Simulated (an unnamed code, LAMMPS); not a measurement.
## How settings change the result for Li+ TFSI- in a fluorinated ether (TTE) at 400 K (106 atoms)

Aim: see how far forces, energy, pressure and gap of Li+ TFSI- in a fluorinated ether (TTE) at 400 K (106 atoms) move when the settings change, and what each change costs. A setting counts as converged where the r.m.s. difference of forces stays under 1 % of the r.m.s. force.

Method: Kohn-Sham DFT, PBE+D3(BJ), PAW (set soft_2), plane waves, in the unnamed code.

## 1. The structure

The cell holds 106 atoms: 46 F, 27 C, 9 O, 20 H, 1 N, 2 S and 1 Li. Its edges and angles: a = 11.477 Å, b = 11.477 Å, c = 11.477 Å, α = 90.0°, β = 90.0°, γ = 90.0°. 5 a fluorinated ether (TTE), 1 Li+, 1 TFSI- placed at random, at 1.59 g/cm³; overlaps pushed apart, then 10 ps at 550 K with Joung-Cheatham ions (J. Phys. Chem. B 112, 9020 (2008)); MMFF94 bonds, angles, torsions, charges and radii (Halgren, J. Comput. Chem. 17, 490 (1996)) in harmonic and 12-6 forms; charges of ions scaled by 0.8. Snapshot after 30 ps at 400 K and fixed volume.

What the set-up can't give: The network of contacts between molecules at the start is that of the classical potential that made the cell, and needn't be the one that DFT or experiment would give. The density was typed from a rule of thumb and may lie off the real one at this temperature. Only the Γ point is sampled in the main run, in a cell whose shortest periodic width is 11 Å.

## 2. The classical run that made the cell

A classical potential makes the cell.

This step: classical MD, Joung-Cheatham ions (J. Phys. Chem. B 112, 9020 (2008)); MMFF94 bonds, angles, torsions, charges and radii (Halgren, J. Comput. Chem. 17, 490 (1996)) in harmonic and 12-6 forms; charges of ions scaled by 0.8 (LAMMPS 22 Jul 2025 - Update 4).

in.lmp reads:

```
# Li+ TFSI- in a fluorinated ether (TTE)
units real
atom_style full
boundary p p p
bond_style harmonic
angle_style harmonic
dihedral_style opls
improper_style harmonic
special_bonds lj 0 0 0.5 coul 0 0 0.75
read_data data.lmp
neigh_modify delay 0 every 1 check yes one 4000
comm_modify cutoff 12.0
timestep 0.5
thermo_style custom step time temp pe press density
thermo_modify norm yes
# push overlapping molecules apart
pair_style soft 2.6
pair_coeff * * 0.0
variable a equal ramp(1,60)
fix ad all adapt 1 pair soft a * * v_a
velocity all create 550 197206 mom yes dist gaussian
fix lim all nve/limit 0.03
fix lan all langevin 550 550 50 197207 zero yes
thermo 1000
run 3000 post no
unfix ad
pair_style lj/cut/coul/long 9.0
pair_modify mix arithmetic tail yes
pair_coeff 1 1 0.0801 2.5590   # F
pair_coeff 2 2 0.0678 3.3680   # C
pair_coeff 3 3 0.0763 3.0430   # O
pair_coeff 4 4 0.0216 2.5400   # H
pair_coeff 5 5 0.0721 3.5530   # N
pair_coeff 6 6 0.2681 3.4180   # S
# [... 20 lines left out ...]
compute msd all msd com yes
thermo 7500
fix md all nvt temp 400 400 100
run 30000 post no
print "== T400: mean square displacement over the hold $(c_msd[4]:%.2f) A^2"
unfix md
uncompute msd
write_dump all custom T400.dump id type xs ys zs modify sort id
```

Started as:

```sh
> lmp -in in.lmp -log none -nocite
```

Numbers of over 12 decimals in the logs are rounded to 6 here.

The program printed:

```text
LAMMPS (22 Jul 2025 - Update 4)
Reading data file ...
  orthogonal box = (0 0 0) to (11.47672 11.47672 11.47672)
  106 atoms
  orthogonal box = (0 0 0) to (11.47672 11.47672 11.47672)
  99 bonds
  180 angles
  189 dihedrals
WARNING: Bond/angle/dihedral extent > half of periodic box length
   Step          Time           Temp          PotEng         Press         Density
         0   0              550            0.6235914     -5057.2661      1.5899984
      1000   500            484.8948       1.9977838      21152.997      1.5899984
      2000   1000           536.43948      1.9536807      5671.4768      1.5899984
      3000   1500           530.60033      2.1096893      9124.8473      1.5899984
WARNING: Bond/angle/dihedral extent > half of periodic box length
PPPM initialization ...
  G vector (1/distance) = 0.3109337
  grid = 8 8 8
[... 31 lines left out ...]
WARNING: Bond/angle/dihedral extent > half of periodic box length
   Step          Time           Temp          PotEng         Press         Density
[... 4 lines left out ...]
WARNING: Bond/angle/dihedral extent > half of periodic box length
WARNING: Bond/angle/dihedral extent > half of periodic box length
   Step          Time           Temp          PotEng         Press         Density
[... 2 lines left out ...]
     30000   29000          410.56355      5.512046       6023.581       1.5899984
     37500   36500          388.29223      5.5108358      12040.307      1.5899984
     45000   44000          425.96061      5.391281      -5736.7717      1.5899984
     47000   46000          402.93391      5.5511449     -389.70519      1.5899984
WARNING: Bond/angle/dihedral extent > half of periodic box length
== T400: mean square displacement over the hold 16.98 A^2
```

The input also reads data.lmp (atoms, bonds and types; not printed here).

## 3. Plane-wave single point

This run is the reference for what follows, at a cutoff of 420 eV.

input.yaml reads:

```yaml
crystal:
  lattice:
    - [11.47672, 0.0, 0.0]
    - [0.0, 11.47672, 0.0]
    - [0.0, 0.0, 11.47672]
  atoms:
    - { symbol: F, position: [0.48014, 0.35686, 0.10081] }
    - { symbol: C, position: [0.43749, 0.46406, 0.14978] }
    - { symbol: F, position: [0.40511, 0.53067, 0.05788] }
    - { symbol: C, position: [0.51958, 0.53618, 0.22044] }
    - { symbol: F, position: [0.55096, 0.47349, 0.31656] }
    - { symbol: F, position: [0.62051, 0.57624, 0.16939] }
    - { symbol: O, position: [0.46062, 0.63504, 0.26476] }
    - { symbol: C, position: [0.52991, 0.69549, 0.34565] }
    - { symbol: C, position: [0.48396, 0.82358, 0.35656] }
    - { symbol: F, position: [0.36924, 0.81369, 0.38801] }
    - { symbol: F, position: [0.4801, 0.88769, 0.25621] }
    - { symbol: C, position: [0.55464, 0.88554, 0.45054] }
    - { symbol: F, position: [0.5022, 0.98617, 0.49161] }
    - { symbol: F, position: [0.57413, 0.81817, 0.54868] }
    - { symbol: H, position: [0.35234, 0.44339, 0.19739] }
    - { symbol: H, position: [0.51551, 0.65096, 0.4305] }
    - { symbol: H, position: [0.62371, 0.6968, 0.3284] }
    - { symbol: H, position: [0.6454, 0.90468, 0.4115] }
    - { symbol: F, position: [0.92004, 0.00429, 0.79508] }
    - { symbol: C, position: [0.02794, 0.97438, 0.83346] }
    - { symbol: F, position: [0.03769, 0.98094, 0.95529] }
    - { symbol: C, position: [0.11814, 0.04877, 0.76752] }
    - { symbol: F, position: [0.09342, 0.05419, 0.65457] }
    - { symbol: F, position: [0.10541, 0.15816, 0.80833] }
    - { symbol: O, position: [0.23922, 0.02019, 0.79486] }
    - { symbol: C, position: [0.31612, 0.11342, 0.76874] }
    - { symbol: C, position: [0.3159, 0.14175, 0.64132] }
    - { symbol: F, position: [0.20988, 0.19168, 0.60078] }
    - { symbol: F, position: [0.32435, 0.03712, 0.57373] }
    - { symbol: C, position: [0.41297, 0.23268, 0.61342] }
    - { symbol: F, position: [0.39972, 0.29694, 0.51735] }
    - { symbol: F, position: [0.40898, 0.31498, 0.69803] }
    - { symbol: H, position: [0.04737, 0.8863, 0.80916] }
    - { symbol: H, position: [0.29818, 0.18737, 0.82838] }
    - { symbol: H, position: [0.40635, 0.07279, 0.78717] }
    - { symbol: H, position: [0.50318, 0.1923, 0.6242] }
    - { symbol: F, position: [0.26148, 0.35578, 0.95513] }
    - { symbol: C, position: [0.19666, 0.44663, 0.94217] }
    - { symbol: F, position: [0.08572, 0.40614, 0.94829] }
    - { symbol: C, position: [0.22151, 0.50344, 0.82112] }
    - { symbol: F, position: [0.33757, 0.51157, 0.79923] }
    - { symbol: F, position: [0.17816, 0.43053, 0.73785] }
    - { symbol: O, position: [0.17179, 0.61123, 0.79542] }
    - { symbol: C, position: [0.20124, 0.64269, 0.67871] }
    - { symbol: C, position: [0.30222, 0.72034, 0.64386] }
    - { symbol: F, position: [0.24986, 0.81076, 0.58256] }
    - { symbol: F, position: [0.37299, 0.66532, 0.56869] }
    - { symbol: C, position: [0.37254, 0.77081, 0.74806] }
    - { symbol: F, position: [0.45653, 0.85757, 0.71878] }
    - { symbol: F, position: [0.30151, 0.82457, 0.82577] }
    - { symbol: H, position: [0.21845, 0.50239, 0.01902] }
    - { symbol: H, position: [0.21989, 0.56019, 0.6228] }
    - { symbol: H, position: [0.12599, 0.68571, 0.64009] }
    - { symbol: H, position: [0.41204, 0.69027, 0.79333] }
    - { symbol: F, position: [0.85149, 0.31193, 0.60028] }
    - { symbol: C, position: [0.94411, 0.38061, 0.5899] }
    - { symbol: F, position: [0.92537, 0.45804, 0.67866] }
    - { symbol: C, position: [0.95145, 0.43462, 0.46517] }
    - { symbol: F, position: [0.98375, 0.36971, 0.37536] }
    - { symbol: F, position: [0.84643, 0.48165, 0.43799] }
    - { symbol: O, position: [0.0309, 0.52951, 0.46338] }
    - { symbol: C, position: [0.02574, 0.59836, 0.35923] }
    - { symbol: C, position: [0.15026, 0.63325, 0.32742] }
    - { symbol: F, position: [0.22043, 0.53568, 0.33829] }
    - { symbol: F, position: [0.19528, 0.71497, 0.40493] }
    - { symbol: C, position: [0.14977, 0.6781, 0.19911] }
    - { symbol: F, position: [0.26234, 0.68359, 0.15918] }
    - { symbol: F, position: [0.0962, 0.5913, 0.1419] }
    - { symbol: H, position: [0.01995, 0.32971, 0.6112] }
    - { symbol: H, position: [0.98842, 0.54715, 0.29657] }
    - { symbol: H, position: [0.96217, 0.67008, 0.37155] }
    - { symbol: H, position: [0.10722, 0.76454, 0.19748] }
    - { symbol: F, position: [0.84734, 0.30462, 0.15135] }
    - { symbol: C, position: [0.79575, 0.2477, 0.05709] }
    - { symbol: F, position: [0.71002, 0.32266, 0.02492] }
    - { symbol: C, position: [0.74724, 0.12819, 0.09336] }
    - { symbol: F, position: [0.82575, 0.05124, 0.13316] }
    - { symbol: F, position: [0.66208, 0.13738, 0.17854] }
    [... 22 atom lines left out ...]
    - { symbol: O, position: [0.07239, 0.93731, 0.46085] }
    - { symbol: C, position: [0.8828, 0.06233, 0.43056] }
    - { symbol: F, position: [0.91073, 0.14022, 0.51946] }
    - { symbol: F, position: [0.81377, 0.98701, 0.47592] }
    - { symbol: F, position: [0.82461, 0.13293, 0.36004] }
    - { symbol: Li, position: [0.24045, 0.8953, 0.42828] }
kpoints:
  mp_grid: { grid: [1, 1, 1] }
hamiltonian:
  xc: pbe
  dispersion: d3bj
scf:
  occupations: { method: fixed }
output:
  forces: true
  stress: true
  populations: true
  dos:
    method: { smearing: { sigma: 0.1 } }
    de: 0.1
    projected: { site_lists: { C: [C], F: [F], H: [H], Li: [Li], "N": ["N"] } }
  eigenvalues: true
  write_density: true
  write_potential: true
  volumetric_format: npy
  elf: true
```

Started as:

```sh
> dft run input.yaml --threads 4 --pin off --max-ram 15872MiB --backend cpu --events-out ev --progress --plain --runs-dir out
```

The program printed:

```text
Engine: dft, aarch64-unknown-linux-gnu
Pseudopotentials: kind: paw
Pseudopotential: F, paw, valence charge 7, recommended cutoff 420 eV (normal), F.paw
Pseudopotential: C, paw, valence charge 4, recommended cutoff 420 eV (normal), C.paw
Pseudopotential: O, paw, valence charge 6, recommended cutoff 420 eV (normal), O.paw
Pseudopotential: H, paw, valence charge 1, recommended cutoff 420 eV (normal), H.paw
Pseudopotential: N, paw, valence charge 5, recommended cutoff 420 eV (normal), N.paw
Pseudopotential: S, paw, valence charge 6, recommended cutoff 420 eV (normal), S.paw
Pseudopotential: Li, paw, valence charge 3, recommended cutoff 420 eV (normal), Li.paw
[... 5 lines on functional and potentials left out ...]
Crystal: 106 atoms, lattice volume = 1511.657 Å³
Basis set: ecut = 420 eV, 29423 PW (Γ), exchange–correlation on 160×160×160 points (8 copies of the dense FFT grid, shifted against one another)
Bands: 368, of which v1, the nominal top of the filled ones, is band 262 counted from 1 (261 counted from 0)
Symmetry: 1 space group operations
Space group: P1 (ITA 1), of the structure as read, at distance tolerance 1.1e-4 Å
k-points: 1
[... 15 lines on functional and potentials left out ...]
Initial density: superposition of atomic densities (neutral atoms: chi_scale 0, normalization atom), corrected by the library's trained network
Initial wavefunctions: pseudopotential atomic-orbital guess
Functional: x = pbe(κ = 0.804, μ = 0.219515), c = pbe(β = 0.066725)
SCF iter   1: F=—  HF=-51744.511759 eV  |F-HF|=—  |Δ(HF+E_count)|=         —  Δρ=5.60e-3  dr2=3.72e-1  ethr=1.77e-3  ⟨swp⟩=4.0  Hψ=1373  notcnv=0  defer=102
preconditioner: auto → Resta (q_TF=auto, 2.287 Å⁻¹)  ε∞=2.4  [insulator: Δε(μ)=5.338 eV  Ē_g=18.497 eV  n_scr=304 (ndim 8)  ℏωp=21.8 eV  f_vac=0.385  ε∞_Penn≈2.4  vacuum switching on, ρ_ref=2.5e-2 e/Å³]
SCF iter   2: F=—  HF=-51744.416376 eV  |F-HF|=—  |Δ(HF+E_count)|=   9.54e-2  Δρ=2.65e-3  dr2=5.93e-2  ethr=7.10e-5  ⟨swp⟩=2.0  Hψ=632  notcnv=0  defer=104
SCF iter   3: F=—  HF=-51744.415726 eV  |F-HF|=—  |Δ(HF+E_count)|=   6.50e-4  Δρ=1.06e-3  dr2=1.22e-2  ethr=1.13e-5  ⟨swp⟩=3.0  Hψ=487  notcnv=0  defer=104
SCF iter   4: F=—  HF=-51744.415379 eV  |F-HF|=—  |Δ(HF+E_count)|=   3.48e-4  Δρ=3.04e-4  dr2=1.04e-3  ethr=2.32e-6  ⟨swp⟩=3.0  Hψ=516  notcnv=0  defer=104
SCF iter   5: F=—  HF=-51744.415390 eV  |F-HF|=—  |Δ(HF+E_count)|=   1.17e-5  Δρ=1.49e-4  dr2=2.43e-4  ethr=1.99e-7  ⟨swp⟩=3.0  Hψ=489  notcnv=0  defer=104
SCF iter   6: F=—  HF=-51744.415378 eV  |F-HF|=—  |Δ(HF+E_count)|=   1.25e-5  Δρ=3.93e-5  dr2=1.24e-5  ethr=4.65e-8  ⟨swp⟩=3.0  Hψ=488  notcnv=0  defer=104
SCF iter   7: F=—  HF=-51744.415068 eV  |F-HF|=—  |Δ(HF+E_count)|=   3.10e-4  Δρ=1.59e-5  dr2=2.35e-6  ethr=2.36e-9  ⟨swp⟩=2.0  Hψ=630  notcnv=0  defer=104
SCF iter   8: F=—  HF=-51744.415068 eV  |F-HF|=—  |Δ(HF+E_count)|=   2.55e-8  Δρ=4.66e-6  dr2=1.96e-7  ethr=4.49e-10  ⟨swp⟩=3.0  Hψ=534  notcnv=0  defer=104
SCF iter   9: F=-51744.415068 eV  HF=-51744.415068 eV  |F-HF|=1.46e-9  |Δ(HF+E_count)|=   4.93e-8  Δρ=1.46e-6  dr2=1.96e-8  ethr=1.91e-11  ⟨swp⟩=25.0  Hψ=3553  notcnv=0
SCF 1 converged in 9 iterations: F = -51744.415068 eV  dr2 = 1.96e-8
  greatest PAW one-centre occupation: 1.000 electrons in one spin orbital (limit 2), on the Li atom at site 105 (counted from 0), in its partial waves of l = 0
WARN: The output density's exchange-correlation potential varies sharply where the density is thin. Do not read a vacuum level from v_tot or v_xc, or from such a field of the output density. On a cell that repeats whose density bears no net charge and no dipole along the vacuum's axis use v_es (v_loc + v_h of the components); [...]
SCF converged after 9 iterations
Free energy (F): -51744.415068 eV
Harris-Foulkes:  -51744.415068 eV  (|F-HF|=1.46e-9)
Internal energy: -51744.415068 eV  (E = F + TS)
E sigma→0 (E₀):  -51744.415068 eV
Fermi energy:    -0.797753 eV
--- Per-component energies (eV) ---
  E_band       = -5618.027847
  E_kinetic    = 14138.550569
  E_local      = -68282.850426  (includes V_loc(G=0)·N_el)
  E_nonlocal   = 4619.974830
  E_hartree    = 27548.209921
  E_xc         = -6034.033511
  E_vxc        = -7601.720303  (∫ρ·V_xc dr)
  E_paw        = -14679.504756  (= ΣΔE_a)
  E_vpaw       = -3588.491445  (= ΣTr[D̂ρ^β])
  E_aug_tail   = 0.089966  (compensation charges beyond the density's cutoff)
  E_ewald      = -9049.935614
  E_disp       = -4.916048  (pairwise vdW)
  E_smearing   = -0.000000  (= −TS)
  E_closure    = -0.000000  (closes the sum)
  Σ components = -51744.415068   (vs F -51744.415068, Δ=0.00e0)
--- Forces (eV/Å), atoms counted from 1 ---
  atom   1  F     -0.17306309     2.04140443     1.41034667
  atom   2  C     -2.07991235    -1.98684111    -1.64405687
  atom   3  F      0.25756947     0.32495261    -0.69269614
  atom   4  C      1.15556551     1.95753813     2.38978174
  atom   5  F      0.53665469    -0.86037485    -0.11312636
  atom   6  F     -0.59380141    -1.07371708    -0.38422193
  atom   7  O      0.11197396    -0.80077373    -1.67208899
  atom   8  C     -0.33650769     0.62043497     0.99180332
  atom   9  C      0.16024322    -1.27051601    -0.23127474
  atom  10  F     -0.05949135     0.23824079     0.17747234
  atom  11  F      0.57583634    -0.32275006     0.44143730
  atom  12  C      2.08131756     1.15808492     0.54996734
  atom  13  F      0.74131722    -0.86963687    -1.08777250
  atom  14  F     -0.08578469    -0.05756328    -1.18740922
[...]
atom 105  F     -0.37500957    -0.29776694    -1.40466128
  atom 106  Li    -0.46797950     0.61948999     0.29051606
  max |Σ_I F_I| component: 4.63e-5 eV/Å
--- Stress (GPa, compression-positive) ---
        2.084719       0.431650       0.160022
        0.431649       1.400753       0.566775
        0.160023       0.566774       0.995965
  P = ⅓ Tr σ = 1.4938 GPa (14.938 kbar)
--- Band table (eV) ---
  k-point 0: bands = ["-45.2006", "-28.3079", "-27.5874", "-27.4513", [... 352 levels ...], "9.9971", "10.0292", "10.0647", "10.0860", "10.1200", "10.1717", "10.2326", "10.2553", "10.2614", "10.3189", "10.3575", "10.3804"]
--- Löwdin populations: 106 sites ---
  site symbol       q [e]
     0      F      7.2572
     1      C      3.5260
     2      F      7.2309
[...]
105     Li      2.2579
  spilling = 0.010758 (of n_electrons = 524.000000)
```

Elapsed: 29 s, on 4 threads of Arm Neoverse V1, shared host; peak memory 1.9 GiB.

The column dr2 measures how far the density is from self-consistency, as an energy; F and HF (Harris–Foulkes) agree once it is small.

The program notes that the exchange-correlation potential is rough where the density is thin.

Numbers from this run:

- free energy: -51744.4151 eV
- free energy per atom: -488.1549 eV/atom
- SCF cycles: 9
- pressure: 1.494 GPa
- r.m.s. force component: 1.039 eV/Å
- longest force: 3.878 eV/Å
- Fermi energy: -0.7978 eV
- gap (highest filled to lowest empty level): 5.245 eV
- spilling of the projection: 0.01076

The r.m.s. force component of 1.0 eV/Å and the pressure of 1.5 GPa set the scale for the differences below.

## 4. Cutoff 350 eV

The basis is cut, and this run measures the price in accuracy. It goes from 420 to 350 eV.

input.yaml, the sections that differ from step 3:

```yaml
output:
  forces: true
  stress: true
  populations: true
  dos:
    method: { smearing: { sigma: 0.15 } }
    de: 0.1
    projected: { site_lists: { C: [C], F: [F], H: [H], Li: [Li], "N": ["N"] } }
  eigenvalues: true
basis:
  ecutwfc: "350 eV"
# crystal, kpoints, hamiltonian, scf: as in step 3
```

The program printed:

```text
Warning: basis.ecutwfc = 350 eV is below the records' recommended 420 eV, and the density's cutoff is lower with it unless basis.ecutrho_ratio is high enough to keep the records' density cutoff: compare with a run at a higher cutoff
[...]
Crystal: 106 atoms, lattice volume = 1511.657 Å³
Basis set: ecut = 350 eV, 22575 PW (Γ), exchange–correlation on 144×144×144 points (8 copies of the dense FFT grid, shifted against one another)
Bands: 368, of which v1, the nominal top of the filled ones, is band 262 counted from 1 (261 counted from 0)
Symmetry: 1 space group operations
[...]
k-points: 1
[...]
SCF iter   1: F=—  HF=-51737.948364 eV  |F-HF|=—  |Δ(HF+E_count)|=         —  Δρ=7.45e-3  dr2=3.94e-1  ethr=1.77e-3  ⟨swp⟩=4.0  Hψ=1366  notcnv=0  defer=102
[...]
SCF iter   8: F=—  HF=-51737.879623 eV  |F-HF|=—  |Δ(HF+E_count)|=   6.99e-8  Δρ=5.33e-6  dr2=2.59e-7  ethr=4.88e-10  ⟨swp⟩=3.0  Hψ=490  notcnv=0  defer=104
SCF iter   9: F=-51737.879623 eV  HF=-51737.879623 eV  |F-HF|=1.25e-9  |Δ(HF+E_count)|=   7.05e-8  Δρ=1.65e-6  dr2=2.52e-8  ethr=1.91e-11  ⟨swp⟩=19.0  Hψ=2343  notcnv=0
SCF 1 converged in 9 iterations: F = -51737.879623 eV  dr2 = 2.52e-8
[...]
SCF converged after 9 iterations
Free energy (F): -51737.879623 eV
[...]
Internal energy: -51737.879623 eV  (E = F + TS)
E sigma→0 (E₀):  -51737.879623 eV
Fermi energy:    -0.799675 eV
[...]
Σ components = -51737.879623   (vs F -51737.879623, Δ=0.00e0)
--- Forces (eV/Å), atoms counted from 1 ---
  atom   1  F     -0.16937191     2.03978174     1.41562181
  atom   2  C     -2.03331303    -2.00035571    -1.63709968
  atom   3  F      0.24728176     0.35522732    -0.72817218
  atom   4  C      1.14017523     1.95223693     2.36907593
[...]
atom 106  Li    -0.46209163     0.61762337     0.28842699
  max |Σ_I F_I| component: 5.42e-5 eV/Å
--- Stress (GPa, compression-positive) ---
        2.193267       0.401209       0.169265
        0.401209       1.495047       0.586310
        0.169266       0.586310       1.063864
  P = ⅓ Tr σ = 1.5841 GPa (15.841 kbar)
--- Band table (eV) ---
[...]
--- Löwdin populations: 106 sites ---
  site symbol       q [e]
     0      F      7.2594
     1      C      3.5241
     2      F      7.2333
[...]
105     Li      2.2567
  spilling = 0.010638 (of n_electrons = 524.000000)
```

Wall time 21 s (4 threads); peak memory 1.5 GiB; 80 s of CPU time.

The program notes that the cutoff lies under the one recommended for these potentials.

Forces differ from the reference by 26 meV/Å r.m.s., 2.5 % of their size, over a tolerance of 1 %; the energy by +62 meV/atom and the pressure by +0.090 GPa.

(Part 1 of 4 ends here.)

[Logs are printed without paths, hosts, clocks, repeated set-up lines and the standing remarks that a program may print on its own settings, such as how far it seeks lower states.]

[Hosts, paths, dates, database ids (printed as entryN), source tags and the programs' standing remarks are cut or masked in the printed files.]

[The MMFF94 radii named for the starting cell were scaled by 0.96; in molecules described by MMFF94, hydrogen bound to N, O or S took a small fixed 12-6 site in their place.]
